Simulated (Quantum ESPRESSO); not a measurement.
**Magnetic state of NiCl2 from several starts**

A self-consistent run ends on one state, which hangs on the start. Several orders of NiCl2 are started in Quantum ESPRESSO and their energies compared.

Program: Quantum ESPRESSO 7.5. Level of theory: PBE with U = 6 eV on Ni d (ortho-atomic projectors); plane waves with GBRV 1.5 PBE potentials, no spin-orbit coupling. Results are calculated unless marked as measured.

The database entry behind the starting cell differs from later determinations by our own check (an axis about 1.8 % long against later determinations), so it need not match the best structure at ambient conditions.

### Step 1. Starting point

Symmetry: R-3m, No. 166, trigonal system. The conventional cell has a = 3.543 Å, b = 3.543 Å, c = 17.335 Å, α = 90.00°, β = 90.00°, γ = 120.00°. Nearest to Ni lie 6 Cl at 2.50 Å. Nearest to Cl lie 3 Ni at 2.50 Å. Farther neighbours and most contacts between anions are not listed.

The cell comes from the Crystallography Open Database.

### Step 2. Start 1: ferro +

The signs are those of the starting moments on the seeded atoms, the atoms that are given a moment.

File pw.in:

```
&CONTROL
  calculation = 'scf'
  prefix = 'pwscf'
  outdir = './tmp'
  pseudo_dir = './pseudo'
  disk_io = 'nowf'
/
&SYSTEM
  ibrav = 0
  celldm(1) = 8
  nat = 3
  ntyp = 2
  ecutwfc = 40
  ecutrho = 280
  nbnd = 25
  occupations = 'smearing'
  smearing = 'fd'
  degauss = 0.00367493
  nspin = 2
  starting_magnetization(1) = 0.1111
  starting_magnetization(2) = 0
/
&ELECTRONS
  conv_thr = 6d-09
  electron_maxstep = 150
  mixing_beta = 0.3
/
ATOMIC_SPECIES
Ni     58.6934 ni_pbe_v1.4.uspp.F.UPF
Cl     35.4500 cl_pbe_v1.4.uspp.F.UPF
CELL_PARAMETERS alat
   0.4184562287218    0.2415958163038    1.3649334320916
  -0.4184562287218    0.2415958163038    1.3649334320916
   0.0000000000000   -0.4831916325841    1.3649334320916
ATOMIC_POSITIONS crystal
Ni      0.0000000000    0.0000000000    0.0000000000
Cl      0.2500000000    0.2500000000    0.2500000000
Cl      0.7500000000    0.7500000000    0.7500000000
K_POINTS automatic
8 8 8 0 0 0
HUBBARD {ortho-atomic}
U Ni-3d 6.0000
```

The run is started by

```
OMP_NUM_THREADS=1 mpirun -n 4 pw.x -nk 4 -in pw.in > pw.out
```

Log:

```text
Program PWSCF v.7.5 starts

     Message from routine setup:
     using ibrav=0 with symmetry is DISCOURAGED, use correct ibrav instead

     K-points division:     npool     =       4
     Subspace diagonalization in iterative solution of the eigenvalue problem:

     G-vector sticks info
     --------------------
     sticks:   dense  smooth     PW     G-vecs:    dense   smooth      PW
     Sum        1643     949    319                33593    14563    2791

     Using Slab Decomposition

     bravais-lattice index     =            0
     lattice parameter (alat)  =       8.0000  a.u.
     unit-cell volume          =     423.9085 (a.u.)^3
     number of atoms/cell      =            3
     number of atomic types    =            2
     number of electrons       =        32.00
     number of Kohn-Sham states=           25
     kinetic-energy cutoff     =      40.0000  Ry
     charge density cutoff     =     280.0000  Ry
     scf convergence threshold =      6.0E-09
     mixing beta               =       0.3000
     number of iterations used =            8  plain     mixing
     Exchange-correlation=  SLA  PW   PBX  PBC
                           (   1   4   3   4   0   0   0)
     Hubbard projectors: ortho-atomic
     Hubbard parameters of DFT+U (Dudarev formulation) in eV:
     U(Ni-3d) =  6.0000

     Internal variables: lda_plus_u =T, lda_plus_u_kind = 0

     Internal variables: orbital_resolved =F, hub_pot_fix =F, apply_U = F

     celldm(1)=   8.000000  celldm(2)=   0.000000  celldm(3)=   0.000000
     celldm(4)=   0.000000  celldm(5)=   0.000000  celldm(6)=   0.000000

     crystal axes: (cart. coord. in units of alat)
               a(1) = (   0.418456   0.241596   1.364933 )
               a(2) = (  -0.418456   0.241596   1.364933 )
               a(3) = (   0.000000  -0.483192   1.364933 )

     reciprocal axes: (cart. coord. in units 2 pi/alat)
               b(1) = (  1.194868  0.689857  0.244212 )
               b(2) = ( -1.194868  0.689857  0.244212 )
               b(3) = ( -0.000000 -1.379715  0.244212 )

     PseudoPot. # 1 for Ni read from file:
     ni_pbe_v1.4.uspp.F.UPF
     Pseudo is Ultrasoft + core correction, Zval = 18.0
     Generated by new atomic code, or converted to UPF format
     Using radial grid of  865 points,  6 beta functions with:
                l(1) =   0
                l(2) =   0
                l(3) =   1
                l(4) =   1
                l(5) =   2
                l(6) =   2
     Q(r) pseudized with 10 coefficients,  rinner =    0.980   0.980   0.980
                                                       0.980   0.980

     PseudoPot. # 2 for Cl read from file:
     cl_pbe_v1.4.uspp.F.UPF
     Pseudo is Ultrasoft + core correction, Zval =  7.0
     Generated by new atomic code, or converted to UPF format
     Using radial grid of  909 points,  6 beta functions with:
                l(1) =   0
                l(2) =   0
                l(3) =   1
                l(4) =   1
                l(5) =   2
                l(6) =   2
     Q(r) pseudized with  8 coefficients,  rinner =    1.300   1.300   1.300
                                                       1.300   1.300

     atomic species   valence    mass     pseudopotential
     Ni               18.00    58.69340     Ni( 1.00)
     Cl                7.00    35.45000     Cl( 1.00)

     Starting magnetic structure
     atomic species   magnetization
     Ni              0.111
     Cl              0.000

     12 Sym. Ops., with inversion, found

   Cartesian axes

     site n.     atom                  positions (alat units)
         1        Ni     tau(   1) = (   0.0000000   0.0000000   0.0000000  )
         2        Cl     tau(   2) = (   0.0000000   0.0000000   1.0237001  )
         3        Cl     tau(   3) = (   0.0000000   0.0000000   3.0711002  )

     number of k points=    65  Fermi-Dirac smearing, width (Ry)=  0.0037
                       cart. coord. in units 2pi/alat
        k(    1) = (   0.0000000   0.0000000   0.0000000), wk =   0.0019531
        k(    2) = (  -0.0000000  -0.1724644   0.0305265), wk =   0.0117188
        k(    3) = (  -0.0000000  -0.3449287   0.0610530), wk =   0.0117188
        k(    4) = (  -0.0000000  -0.5173931   0.0915796), wk =   0.0117188
        k(    5) = (   0.0000000   0.6898574  -0.1221061), wk =   0.0058594
        [... 60 further k-points ...]

     Dense  grid:    33593 G-vectors     FFT dimensions: (  64,  64,  64)

     Smooth grid:    14563 G-vectors     FFT dimensions: (  48,  48,  48)

     Check: negative core charge=   -0.000006
     Generating pointlists ...
     new r_m :   0.2440 (alat units)  1.9521 (a.u.) for type    1
     new r_m :   0.2440 (alat units)  1.9521 (a.u.) for type    2

     Initial potential from superposition of free atoms

     starting charge      30.0000, renormalised to      32.0000

     negative rho (up, down):  1.618E-02 1.618E-02

     STARTING HUBBARD OCCUPATIONS:

     =================== HUBBARD OCCUPATIONS ===================
     ------------------------ ATOM    1 ------------------------
     Tr[ns(  1)] (up, down, total) =   5.00000  3.00000  8.00000
     Atomic magnetic moment for atom   1 =   2.00000
     [... lines left out ...]
     Number of occupied Hubbard levels =    8.0000

     Atomic wfc used for Hubbard projectors are orthogonalized

     Starting wfcs are   21 randomized atomic wfcs +    4 random wfcs

     Self-consistent Calculation

     iteration #  1     ecut=    40.00 Ry     beta= 0.30
     Davidson diagonalization with overlap
     ethr =  1.00E-02,  avg # of iterations =  6.1

     =================== HUBBARD OCCUPATIONS ===================
     ------------------------ ATOM    1 ------------------------
     Tr[ns(  1)] (up, down, total) =   3.83238  0.49441  4.32678
     Atomic magnetic moment for atom   1 =   3.33797
     [... lines left out ...]
     Number of occupied Hubbard levels =    4.3268

     negative rho (up, down):  1.569E-02 1.562E-02

     total energy              =    -402.58706832 Ry
     estimated scf accuracy    <      21.58197073 Ry

     total magnetization       =     3.61 Bohr mag/cell
     absolute magnetization    =     3.72 Bohr mag/cell

     iteration #  2     ecut=    40.00 Ry     beta= 0.30
     Davidson diagonalization with overlap
     ethr =  1.00E-02,  avg # of iterations =  3.2

     negative rho (up, down):  1.505E-02 1.498E-02

     total energy              =    -408.54849067 Ry
     estimated scf accuracy    <      14.85639785 Ry

     total magnetization       =     0.19 Bohr mag/cell
     absolute magnetization    =     0.20 Bohr mag/cell

     iteration #  3     ecut=    40.00 Ry     beta= 0.30
     Davidson diagonalization with overlap
     ethr =  1.00E-02,  avg # of iterations =  2.0

     negative rho (up, down):  1.486E-02 1.457E-02

     total energy              =    -409.60757652 Ry
     estimated scf accuracy    <       0.87195351 Ry

     total magnetization       =     2.00 Bohr mag/cell
     absolute magnetization    =     2.01 Bohr mag/cell

     [... further iterations left out ...]

     iteration # 14     ecut=    40.00 Ry     beta= 0.30
     Davidson diagonalization with overlap
     ethr =  4.55E-10,  avg # of iterations =  2.0

     negative rho (up, down):  1.465E-02 1.418E-02

     total energy              =    -409.89439054 Ry
     estimated scf accuracy    <       0.00000024 Ry

     total magnetization       =     2.00 Bohr mag/cell
     absolute magnetization    =     2.05 Bohr mag/cell

     iteration # 15     ecut=    40.00 Ry     beta= 0.30
     Davidson diagonalization with overlap
     ethr =  4.55E-10,  avg # of iterations =  2.0

     negative rho (up, down):  1.465E-02 1.418E-02

     total energy              =    -409.89439147 Ry
     estimated scf accuracy    <       0.00000002 Ry

     total magnetization       =     2.00 Bohr mag/cell
     absolute magnetization    =     2.05 Bohr mag/cell

     iteration # 16     ecut=    40.00 Ry     beta= 0.30
     Davidson diagonalization with overlap
     ethr =  6.20E-11,  avg # of iterations =  2.0

     negative rho (up, down):  1.465E-02 1.418E-02

     total energy              =    -409.89439197 Ry
     estimated scf accuracy    <       0.00000001 Ry

     total magnetization       =     2.00 Bohr mag/cell
     absolute magnetization    =     2.05 Bohr mag/cell

     iteration # 17     ecut=    40.00 Ry     beta= 0.30
     Davidson diagonalization with overlap
     ethr =  4.60E-11,  avg # of iterations =  1.0

     negative rho (up, down):  1.465E-02 1.418E-02

     Magnetic moment per site  (integrated on atomic sphere of radius R)
     atom   1 (R=0.244)  charge= 16.2592  magn=  1.7234
     atom   2 (R=0.244)  charge=  5.4904  magn=  0.1150
     atom   3 (R=0.244)  charge=  5.4904  magn=  0.1150

     End of self-consistent calculation

     =================== HUBBARD OCCUPATIONS ===================
     ------------------------ ATOM    1 ------------------------
     Tr[ns(  1)] (up, down, total) =   4.98487  3.26306  8.24794
     Atomic magnetic moment for atom   1 =   1.72181
     [... lines left out ...]
     Number of occupied Hubbard levels =    8.2479

     Number of k-points >= 100: set verbosity='high' to print the bands.

     the Fermi energy is     5.4351 ev

!    total energy              =    -409.89439239 Ry
     estimated scf accuracy    <          3.1E-09 Ry
     smearing contrib. (-TS)   =      -0.00000000 Ry
     internal energy E=F+TS    =    -409.89439239 Ry

     The total energy is F=E-TS. E is the sum of the following terms:
     one-electron contribution =    -361.07163018 Ry
     hartree contribution      =     190.39491803 Ry
     xc contribution           =     -54.32669490 Ry
     ewald contribution        =    -184.95283900 Ry
     Hubbard energy            =       0.06185366 Ry

     total magnetization       =     2.00 Bohr mag/cell
     absolute magnetization    =     2.05 Bohr mag/cell

     convergence has been achieved in  17 iterations

=------------------------------------------------------------------------------=
   JOB DONE.
=------------------------------------------------------------------------------=
```

The job ended after 49 s (4 MPI ranks of Intel Xeon 6975P-C (Granite Rapids), shared host; peak memory 0.57 GiB; 3.3 min of CPU time).

Spin moment in the atom's sphere by atom:

```tsv
atom	spin moment in the atom's sphere (μB)
Ni1	1.72
Cl2	0.12
Cl3	0.12
```

Read from the output:

| Property | Result |
| --- | --- |
| smearing term TS | 1.34e-13 eV |
| magnetization | 2 μB |
| absolute magnetization | 2.047 μB |
| final state | ferromagnetic |

Spin density in the ac plane of the conventional cell at fractional y = 0.000, with atoms of Ni and Cl within 0.2 Å of it.

Ten even steps from '0' (0.0 e/Å³) to '9' (2.7 e/Å³), each cell a mean:
```
54100000000025
00000000000000
00000000000000
00000000000000
00000000000000
00000000000000
00000000000000
00000000000000
00000000000000
00000000000000
00000000000000
00000000000000
00000000000000
00000000000000
00000000000000
00000000000000
00000000000000
00000000000000
00000000000000
00000000000000
00000000000000
00000000000000
00000000000000
96100000000028
```
Columns run along a (3.5 Å), rows up along c (17.3 Å), edges of the conventional cell, whose origin can differ from the input's. Atoms in or near the plane, at fractional coordinates: Ni at (0.00, 0.00), Cl at (0.00, 0.25), Cl at (0.00, 0.75).

Valence density in the ac plane of the conventional cell at fractional y = 0.000, with atoms of Ni and Cl within 0.2 Å of it. It is the smooth field of the valence electrons, not physical close to the nuclei.

Ten steps, logarithmic in the rise over the least value, from '_' (0 e/Å³) to '@' (25 e/Å³), each cell a mean:
```
@@%%==::..............--**%%
..............::............
__________..........________
____________________________
::::....______________..::::
::====--..________..::--==--
--==----....______..::--==--
::..........................
__________..........________
________....::::::....______
__________..........________
____________________________
____________________________
________......::....________
________....::::......______
__________..........________
::::::..................::::
::--==--::..______..::--==--
--==--::..________..::--==--
......__________________....
____________________________
________............________
::::......................::
@@@@++::..________....--##@@
```
Columns run along a (3.5 Å), rows up along c (17.3 Å), edges of the conventional cell, whose origin can differ from the input's. Atoms in or near the plane, at fractional coordinates: Ni at (0.00, 0.00), Cl at (0.00, 0.25), Cl at (0.00, 0.75).

[end of part 1 of 3]

[Logs and program files are shortened in this print: banners, set-up blocks, solver, clock and traceback lines can be left out without a mark of their own.]

[Logs are printed without paths, hosts, clocks, repeated set-up lines and the standing remarks that a program may print on its own settings, such as how far it seeks lower states.]

[Hosts, paths, dates, database ids (printed as entryN), source tags and the programs' standing remarks are cut or masked in the printed files.]

[Where a cell is said to come from a database of computed structures, the database is the Materials Project.]
